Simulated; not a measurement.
## Be2C (Fm-3m): phonons against volume

Aim: how the vibrations of Be2C shift with volume, and the expansion that follows.

Experimental results on record:
- heat capacity C_P per formula unit 43.3 J/mol/K near room temperature (given in “High-Throughput Prediction of Finite-Temperature Properties using the Quasi-Harmonic Approximation”, 2016, arXiv:1603.06924)

Main program and level: unnamed code; DFT LDA, scalar-relativistic, plane waves, PAW.

The database entry behind the starting cell differs from later determinations by our own check (0.1 to 0.3 % short, probably kX units), so it need not match the best structure at ambient conditions.

### Step 1. The structure

Symmetry: Fm-3m, No. 225, cubic system. The conventional cell has a = 4.330 Å, b = 4.330 Å, c = 4.330 Å, α = 90.00°, β = 90.00°, γ = 90.00°. Be has 4 C at 1.87 Å nearest. Nearest to C lie 8 Be at 1.87 Å. Farther neighbours are not listed.

### Step 2. Probe on a coarse mesh

A cheap single point shows whether the cell is a metal or an insulator and how far it is from rest; that sets the k-mesh and the occupations of what follows.

input.yaml

```yaml
crystal:
  lattice:
    - [0.0, 2.165, 2.165]
    - [2.165, 0.0, 2.165]
    - [2.165, 2.165, 0.0]
  atoms:
    - { symbol: Be, position: [0.25, 0.25, 0.25] }
    - { symbol: Be, position: [0.75, 0.75, 0.75] }
    - { symbol: C, position: [0.0, 0.0, 0.0] }
kpoints:
  mp_grid: { grid: [8, 8, 8] }
hamiltonian:
  xc: lda
scf:
  occupations: { method: gaussian, width: 0.1 }
output:
  forces: true
  stress: true
  eigenvalues: true
```

Launch:

```console
> dft run input.yaml --threads 4 --pin off --max-ram 8192MiB --backend cpu --events-out ev --progress --plain --runs-dir out
```

Numbers of over 12 decimals in the logs are rounded to 6 here.

Log:

```text
Engine: dft, aarch64-unknown-linux-gnu
Pseudopotentials: kind: paw
Pseudopotential: Be, paw, valence charge 2, recommended cutoff 420 eV (normal), Be.paw
Pseudopotential: C, paw, valence charge 4, recommended cutoff 420 eV (normal), C.paw
Functional definition: SPW92
  exchange = slater_x
  correlation = pw_c
Crystal: 3 atoms, lattice volume = 20.296 Å³
Basis set: ecut = 420 eV, 411 PW (Γ)
Bands: 8, of which v1, the nominal top of the filled ones, is band 4 counted from 1 (3 counted from 0)
Symmetry: 48 space group operations
Space group: Fm-3m (ITA 225), of the structure as read, at distance tolerance 2.7e-5 Å
k-points: 29 of 512
Non-local potential: Be, projectors of the file, l = 0: 2, l = 1: 2, l = 2: 1
Non-local potential: C, projectors of the file, l = 0: 2, l = 1: 2, l = 2: 1
PAW form: soft (Blöchl's): semilocal exchange-correlation on the pseudo side does not see the compensation charge
PAW frozen core: Be, regenerated for the run's functional, and the local potential with it (the file was generated under x = pbe(κ = 0.804, μ = 0.219515), c = pbe(β = 0.066725))
PAW frozen core: C, regenerated for the run's functional, and the local potential with it (the file was generated under x = pbe(κ = 0.804, μ = 0.219515), c = pbe(β = 0.066725))
PAW one-centre angular grid: Be, 110 points (default); XC on 64 Gauss nodes
PAW one-centre angular grid: C, 110 points (default); XC on 64 Gauss nodes
Initial density: superposition of atomic densities (neutral atoms: chi_scale 0, normalization atom), corrected by the library's trained network
Initial wavefunctions: pseudopotential atomic-orbital guess
Functional: x = slater, c = lda
SCF iter   1: F=—  HF=-420.333778 eV  |F-HF|=—  |Δ(HF+E_count)|=         —  Δρ=4.47e-3  dr2=2.48e-3  ethr=1.77e-3  ⟨swp⟩=5.0  Hψ=1744  notcnv=0
preconditioner: auto → none  [insulator: Δε(μ)=1.161 eV  Ē_g=13.797 eV  σ=0.100 eV  W_gap=1.00  n_scr=0 (ndim 8)  ℏωp=23.3 eV  f_vac=0.000  D(μ)=0.00/eV (n_scr^D=0)  ε∞_Penn≈3.9]
SCF iter   2: F=—  HF=-420.332804 eV  |F-HF|=—  |Δ(HF+E_count)|=   9.74e-4  Δρ=2.24e-3  dr2=3.81e-4  ethr=3.09e-5  ⟨swp⟩=1.0  Hψ=466  notcnv=0
SCF iter   3: F=—  HF=-420.332608 eV  |F-HF|=—  |Δ(HF+E_count)|=   1.95e-4  Δρ=6.18e-4  dr2=7.01e-5  ethr=4.76e-6  ⟨swp⟩=2.2  Hψ=333  notcnv=0
SCF iter   4: F=—  HF=-420.332579 eV  |F-HF|=—  |Δ(HF+E_count)|=   2.90e-5  Δρ=2.46e-5  dr2=7.29e-8  ethr=8.76e-7  ⟨swp⟩=2.2  Hψ=319  notcnv=0
iter 5 did not close the SCF: its close was put off for the readings that it lacked (scf_convergence_deferred on its scf_iter line)
SCF iter   5: F=-420.332579 eV  HF=-420.332579 eV  |F-HF|=4.26e-9  |Δ(HF+E_count)|=   3.15e-8  Δρ=5.96e-6  dr2=5.17e-9  ethr=9.11e-10  ⟨swp⟩=2.0  Hψ=338  notcnv=0
SCF iter   6: F=-420.332579 eV  HF=-420.332579 eV  |F-HF|=6.42e-11  |Δ(HF+E_count)|=   2.15e-9  Δρ=8.22e-7  dr2=1.02e-10  ethr=6.46e-11  ⟨swp⟩=1.5  Hψ=697  notcnv=0
SCF 1 converged in 6 iterations: F = -420.332579 eV  dr2 = 1.02e-10
  greatest PAW one-centre occupation: 0.614 electrons in one spin orbital (limit 2), on the C atom at site 2 (counted from 0), in its partial waves of l = 0
SCF converged after 6 iterations
Free energy (F): -420.332579 eV
Harris-Foulkes:  -420.332579 eV  (|F-HF|=6.42e-11)
Internal energy: -420.332579 eV  (E = F + TS)
E sigma→0 (E₀):  -420.332579 eV
Fermi energy:    9.947698 eV
--- Per-component energies (eV) ---
  E_band       = 23.778723
  E_kinetic    = 135.633387
  E_local      = -89.228282  (includes V_loc(G=0)·N_el)
  E_nonlocal   = 36.768667
  E_hartree    = 27.312533
  E_xc         = -88.765474
  E_vxc        = -103.353224  (∫ρ·V_xc dr)
  E_paw        = -202.044442  (= ΣΔE_a)
  E_vpaw       = -10.666975  (= ΣTr[D̂ρ^β])
  E_aug_tail   = 0.000009  (compensation charges beyond the density's cutoff)
  E_ewald      = -240.132385
  E_core_change = 0.123407  (= ΣΔE_core)
  E_smearing   = -0.000000  (= −TS)
  E_closure    = 0.000000  (closes the sum)
  Σ components = -420.332579   (vs F -420.332579, Δ=0.00e0)
--- Forces (eV/Å), atoms counted from 1 ---
  atom   1  Be     0.00000000     0.00000000    -0.00000000
  atom   2  Be     0.00000000     0.00000000    -0.00000000
  atom   3  C     -0.00000000     0.00000000    -0.00000000
  max |Σ_I F_I| component: 8.33e-17 eV/Å
--- Stress (GPa, compression-positive) ---
       -8.664550       0.000000       0.000000
        0.000000      -8.664550       0.000000
       -0.000000       0.000000      -8.664550
  P = ⅓ Tr σ = -8.6645 GPa (-86.645 kbar)
--- Band table (eV; the first three rows and the last of 29) ---
  k-point 0: bands = ["-5.5067", "9.3554", "9.3554", "9.3554", "13.3845", "13.3845", "13.3845", "16.2033"]
  k-point 1: bands = ["-5.2601", "7.4887", "8.9076", "8.9076", "14.0276", "14.0276", "14.5235", "16.7301"]
  k-point 2: bands = ["-4.5364", "4.5596", "8.1812", "8.1812", "14.7434", "14.7434", "15.5616", "17.8931"]
  k-point 28: bands = ["-1.5773", "3.0828", "3.4969", "3.4969", "15.0347", "17.4653", "18.8561", "18.8561"]
```

The job ended after 0.3 s (4 threads of Arm Neoverse V1, shared host; peak memory 0.24 GiB; 0.7 s of CPU time).

This step gave:

| Quantity | Value |
| --- | --- |
| pressure | -8.665 GPa |
| gap on the k-mesh | 1.185 eV |
| volume per atom | 6.765 Å³ |

The start is under -8.7 GPa at this level and looks like an insulator or semiconductor on this mesh.

### Step 3. A loose first relaxation

The start is far from rest, so a relaxation with loose thresholds first brings it near the minimum.

input.yaml, as its differences from that of step 2:

```diff
@@ -19 +19,6 @@
   eigenvalues: true
+relax:
+  adjacent_minimum: "off"
+  f_tol: 0.05
+  max_steps: 80
+  cell: { stress_tol: 0.5 }
```

Log:

```text
[...]
Crystal: 3 atoms, lattice volume = 20.296 Å³
Basis set: ecut = 420 eV, 411 PW (Γ)
Bands: 8, of which v1, the nominal top of the filled ones, is band 4 counted from 1 (3 counted from 0)
Symmetry: 48 space group operations
[...]
k-points: 29 of 512
[...]
SCF iter   1: F=—  HF=-420.333778 eV  |F-HF|=—  |Δ(HF+E_count)|=         —  Δρ=4.47e-3  dr2=2.48e-3  ethr=1.77e-3  ⟨swp⟩=5.0  Hψ=1744  notcnv=0
[...]
SCF iter   6: F=-420.332579 eV  HF=-420.332579 eV  |F-HF|=6.42e-11  |Δ(HF+E_count)|=   2.15e-9  Δρ=8.22e-7  dr2=1.02e-10  ethr=6.46e-11  ⟨swp⟩=1.5  Hψ=697  notcnv=0
SCF 1 converged in 6 iterations: F = -420.332579 eV  dr2 = 1.02e-10
[...]
relax step   1: F+E_penalty+E_count = -420.33257940 eV  Δ(F+E_penalty+E_count) = +0.000e0 eV  max|allowed force component| = 5.705e-17 eV/Å  Δτ_max = 0.0000 Å  P = -8.665 GPa  Ω = 20.296 Å³  (6 SCF iters, dr2 threshold 1.00e-7 eV, accepted)
Crystal: 3 atoms, lattice volume = 19.903 Å³
Basis set: ecut = 420 eV, 387 PW (Γ)
[...]
iter 1 solved again at ethr=3.04e-5 eV; its pass at ethr=3.10e-3 eV (dr2=2.43e-3 eV) is discarded
[...]
SCF iter   4: F=-420.350069 eV  HF=-420.350069 eV  |F-HF|=5.04e-8  |Δ(HF+E_count)|=   5.75e-6  Δρ=3.55e-5  dr2=2.24e-7  ethr=3.75e-9  ⟨swp⟩=3.4  Hψ=895  notcnv=0
SCF 2 converged in 4 iterations: F = -420.350069 eV  dr2 = 2.24e-7
[...]
relax step   2: F+E_penalty+E_count = -420.35006909 eV  Δ(F+E_penalty+E_count) = -1.749e-2 eV  max|allowed force component| = 1.704e-16 eV/Å  Δτ_max = 0.0000 Å  P = -4.846 GPa  Ω = 19.903 Å³  energy of the carried Pulay correction = +8.781e-4 eV  (4 SCF iters, dr2 threshold 3.00e-7 eV, accepted)
Crystal: 3 atoms, lattice volume = 19.427 Å³
Basis set: ecut = 420 eV, 339 PW (Γ)
[...]
SCF iter   5: F=-420.358097 eV  HF=-420.358097 eV  |F-HF|=4.38e-11  |Δ(HF+E_count)|=   4.60e-8  Δρ=3.87e-6  dr2=1.97e-9  ethr=3.75e-9  ⟨swp⟩=4.7  Hψ=1050  notcnv=0
SCF 3 converged in 5 iterations: F = -420.358097 eV  dr2 = 1.97e-9
[...]
relax step   3: F+E_penalty+E_count = -420.35809678 eV  Δ(F+E_penalty+E_count) = -8.028e-3 eV  max|allowed force component| = 1.758e-16 eV/Å  Δτ_max = 0.0000 Å  P = +0.270 GPa  Ω = 19.427 Å³  energy of the carried Pulay correction = +1.968e-3 eV  (5 SCF iters, dr2 threshold 3.00e-7 eV, accepted)
[...]
SCF iter   4: F=-420.356504 eV  HF=-420.356504 eV  |F-HF|=3.09e-11  |Δ(HF+E_count)|=   9.27e-9  Δρ=1.52e-6  dr2=1.10e-10  ethr=3.75e-11  ⟨swp⟩=2.8  Hψ=840  notcnv=0
SCF 4 converged in 4 iterations: F = -420.356504 eV  dr2 = 1.10e-10
relax step   4: F+E_penalty+E_count = -420.35650381 eV  Δ(F+E_penalty+E_count) = +1.593e-3 eV  max|allowed force component| = 1.480e-16 eV/Å  Δτ_max = 0.0000 Å  P = +0.158 GPa  Ω = 19.427 Å³  stress off target by 1.58e-1 GPa  SCF on the basis re-selected at this cell (its energy is not comparable with the rows above)  (4 SCF iters)
basis re-selected at this cell: Δ(F+E_penalty+E_count) = +1.593e-3 eV, ΔP = -0.112 GPa vs the last step (what re-selecting the basis moved, of the pressure what is left beyond the Pulay correction that the steps carried, after the strain that the cell walked since its last selection, with what the two solves' SCF thresholds leave and, on support functions, any second-order correction that the steps lacked; it is no m [...]
SCF converged after 4 iterations
Free energy (F): -420.356504 eV
[...]
Internal energy: -420.356504 eV  (E = F + TS)
E sigma→0 (E₀):  -420.356504 eV
Fermi energy:    10.471143 eV
[...]
--- Stress (GPa, compression-positive) ---
        0.158142      -0.000000      -0.000000
       -0.000000       0.158142      -0.000000
       -0.000000      -0.000000       0.158142
  P = ⅓ Tr σ = 0.1581 GPa (1.581 kbar)
--- Band table (eV; the first three rows and the last of 29) ---
[...]
--- Relaxed structure (3 steps of the walk, 3 accepted, 1 SCFs on fresh bases) ---
  F+E_penalty+E_count = -420.35650381 eV   max|allowed force component| = 1.480e-16 eV/Å   (the final SCF, on the basis selected at the relaxed cell)
  cell:  # Å, volume = 19.4267 Å³
    - [0, 2.133651, 2.133651]
    - [2.133651, 0, 2.133651]
    - [2.133651, 2.133651, 0]
  atoms:
    - { symbol: Be, position: [0.250000, 0.250000, 0.250000] }
    - { symbol: Be, position: [0.750000, 0.750000, 0.750000] }
    - { symbol: C, position: [0, 0, 0] }
```

Run time: 0.95 s. Hardware: 4 threads; peak memory 0.26 GiB; 2.7 s of CPU time.

Step by step:

| step | energy less that of the first step (eV) | largest force component (eV/Å) | pressure (GPa) | volume (Å³) |
| --- | --- | --- | --- | --- |
| 1 | 0.0000 | 0.0000 | -8.66 | 20.30 |
| 2 | -0.0175 | 0.0000 | -4.85 | 19.90 |
| 3 | -0.0255 | 0.0000 | 0.27 | 19.43 |
| 4* | -0.0239 | 0.0000 | 0.16 | 19.43 |

Relaxation steps marked * repeat the geometry before them on a plane-wave basis chosen anew for their cell, so energy and pressure can jump there.

Forces are held to the 48 operations that the run works with; a distortion that breaks them can't arise in this run.

| conventional cell, symmetrised | before | after | change |
| --- | --- | --- | --- |
| a (Å) | 4.330 | 4.267 | -1.4 % |
| b (Å) | 4.330 | 4.267 | -1.4 % |
| c (Å) | 4.330 | 4.267 | -1.4 % |
| volume (Å³/atom) | 6.77 | 6.48 | -4.3 % |

Final coordinates:

```
Be C
1.0
     0.00000    2.13365    2.13365
     2.13365    0.00000    2.13365
     2.13365    2.13365    0.00000
Be C
2 1
Direct
  0.25000 0.25000 0.25000
  0.75000 0.75000 0.75000
  0.00000 0.00000 0.00000
```

This step gave:

```yaml
pressure: 0.1581 GPa
gap_on_the_k_mesh: 1.205 eV
volume_per_atom: 6.476 Å³
```

The relaxation ends with a pressure of 0.16 GPa.

### Step 4. Relaxation

The vibrations must be taken about the equilibrium of this functional, not about the starting cell, so the structure is relaxed.

input.yaml

```yaml
crystal:
  lattice:
    - [0.0, 2.1336506945, 2.1336506945]
    - [2.1336506945, 0.0, 2.1336506945]
    - [2.1336506945, 2.1336506945, 0.0]
  atoms:
    - { symbol: Be, position: [0.25, 0.25, 0.25] }
    - { symbol: Be, position: [0.75, 0.75, 0.75] }
    - { symbol: C, position: [0.0, 0.0, 0.0] }
kpoints:
  mp_grid: { grid: [12, 12, 12] }
hamiltonian:
  xc: lda
scf:
  occupations: { method: gaussian, width: 0.02 }
output:
  forces: true
  stress: true
  eigenvalues: true
relax:
  adjacent_minimum: "off"
  f_tol: 0.005
  max_steps: 80
  cell: { stress_tol: 0.05 }
```

Log:

```text
[...]
Crystal: 3 atoms, lattice volume = 19.427 Å³
Basis set: ecut = 420 eV, 339 PW (Γ)
Bands: 8, of which v1, the nominal top of the filled ones, is band 4 counted from 1 (3 counted from 0)
Symmetry: 48 space group operations
[...]
k-points: 72 of 1728
[...]
--- Band table (eV; the first three rows and the last of 72) ---
[...]
--- Relaxed structure (3 steps of the walk, 3 accepted, 1 SCFs on fresh bases) ---
[...]
cell:  # Å, volume = 19.4400 Å³
    - [0, 2.134136, 2.134136]
    - [2.134136, 0, 2.134136]
    - [2.134136, 2.134136, 0]
  atoms:
    - { symbol: Be, position: [0.25, 0.25, 0.25] }
    - { symbol: Be, position: [0.750000, 0.750000, 0.750000] }
    - { symbol: C, position: [0, 0, 0] }
[key lines of the parts left out:]
SCF converged after 3 iterations
Free energy (F): -420.356904 eV
Fermi energy:    10.462677 eV
P = ⅓ Tr σ = 0.0045 GPa (0.045 kbar)
```

Wall time 1.4 s (4 threads); peak memory 0.28 GiB.

Little changed from the start: no atom moved by 0.005 Å and no cell edge by 0.1 %.

This step gave:

```yaml
pressure: 0.004494 GPa
volume_per_atom: 6.480 Å³
```

### Step 5. Tight relaxation

The relaxation is repeated with tighter thresholds on force and stress, since phonons are sensitive to what is left; a change of mesh or smearing in the input moves the cell too.

input.yaml, the sections that differ from step 4:

```yaml
crystal:
  lattice:
    - [0.0, 2.1341359382, 2.1341359382]
    - [2.1341359382, 0.0, 2.1341359382]
    - [2.1341359382, 2.1341359382, 0.0]
  atoms:
    - { symbol: Be, position: [0.25, 0.25, 0.25] }
    - { symbol: Be, position: [0.75, 0.75, 0.75] }
    - { symbol: C, position: [0.0, 0.0, 0.0] }
scf:
  occupations: { method: fixed }
relax:
  adjacent_minimum: "off"
  f_tol: 0.001
  max_steps: 60
  cell: { stress_tol: 0.01 }
# kpoints, hamiltonian, output: as in step 4
```

Log:

```text
[...]
Crystal: 3 atoms, lattice volume = 19.440 Å³
Basis set: ecut = 420 eV, 339 PW (Γ)
Bands: 8, of which v1, the nominal top of the filled ones, is band 4 counted from 1 (3 counted from 0)
Symmetry: 48 space group operations
[...]
k-points: 72 of 1728
[...]
--- Band table (eV; the first three rows and the last of 72) ---
[...]
--- Relaxed structure (1 steps of the walk, 1 accepted, 1 SCFs on fresh bases) ---
[...]
cell:  # Å, volume = 19.4400 Å³
    - [0.0, 2.1341359382, 2.1341359382]
    - [2.1341359382, 0.0, 2.1341359382]
    - [2.1341359382, 2.1341359382, 0.0]
  atoms:
    - { symbol: Be, position: [0.25, 0.25, 0.25] }
    - { symbol: Be, position: [0.75, 0.75, 0.75] }
    - { symbol: C, position: [0.0, 0.0, 0.0] }
[key lines of the parts left out:]
SCF converged after 4 iterations
Free energy (F): -420.356904 eV
Fermi energy:    9.860406 eV
P = ⅓ Tr σ = 0.0045 GPa (0.045 kbar)
```

Elapsed: 0.81 s, on 4 threads; peak memory 0.27 GiB; 2.5 s of CPU time.

Little changed from the start: no atom moved by 0.005 Å and no cell edge by 0.1 %.

This step gave:

| Quantity | Value |
| --- | --- |
| pressure | 0.004470 GPa |

The residual pressure is 0.0045 GPa, small enough for phonons.

(Part 1 of 4 ends here.)

[Logs are printed without paths, hosts, clocks, repeated set-up lines and the standing remarks that a program may print on its own settings, such as how far it seeks lower states.]

[Hosts, paths, dates, database ids (printed as entryN), source tags and the programs' standing remarks are cut or masked in the printed files.]

[A step with changed settings may run another functional than the one named; its input shows which.]

[Of the runs on displaced cells, only some may be shown.]
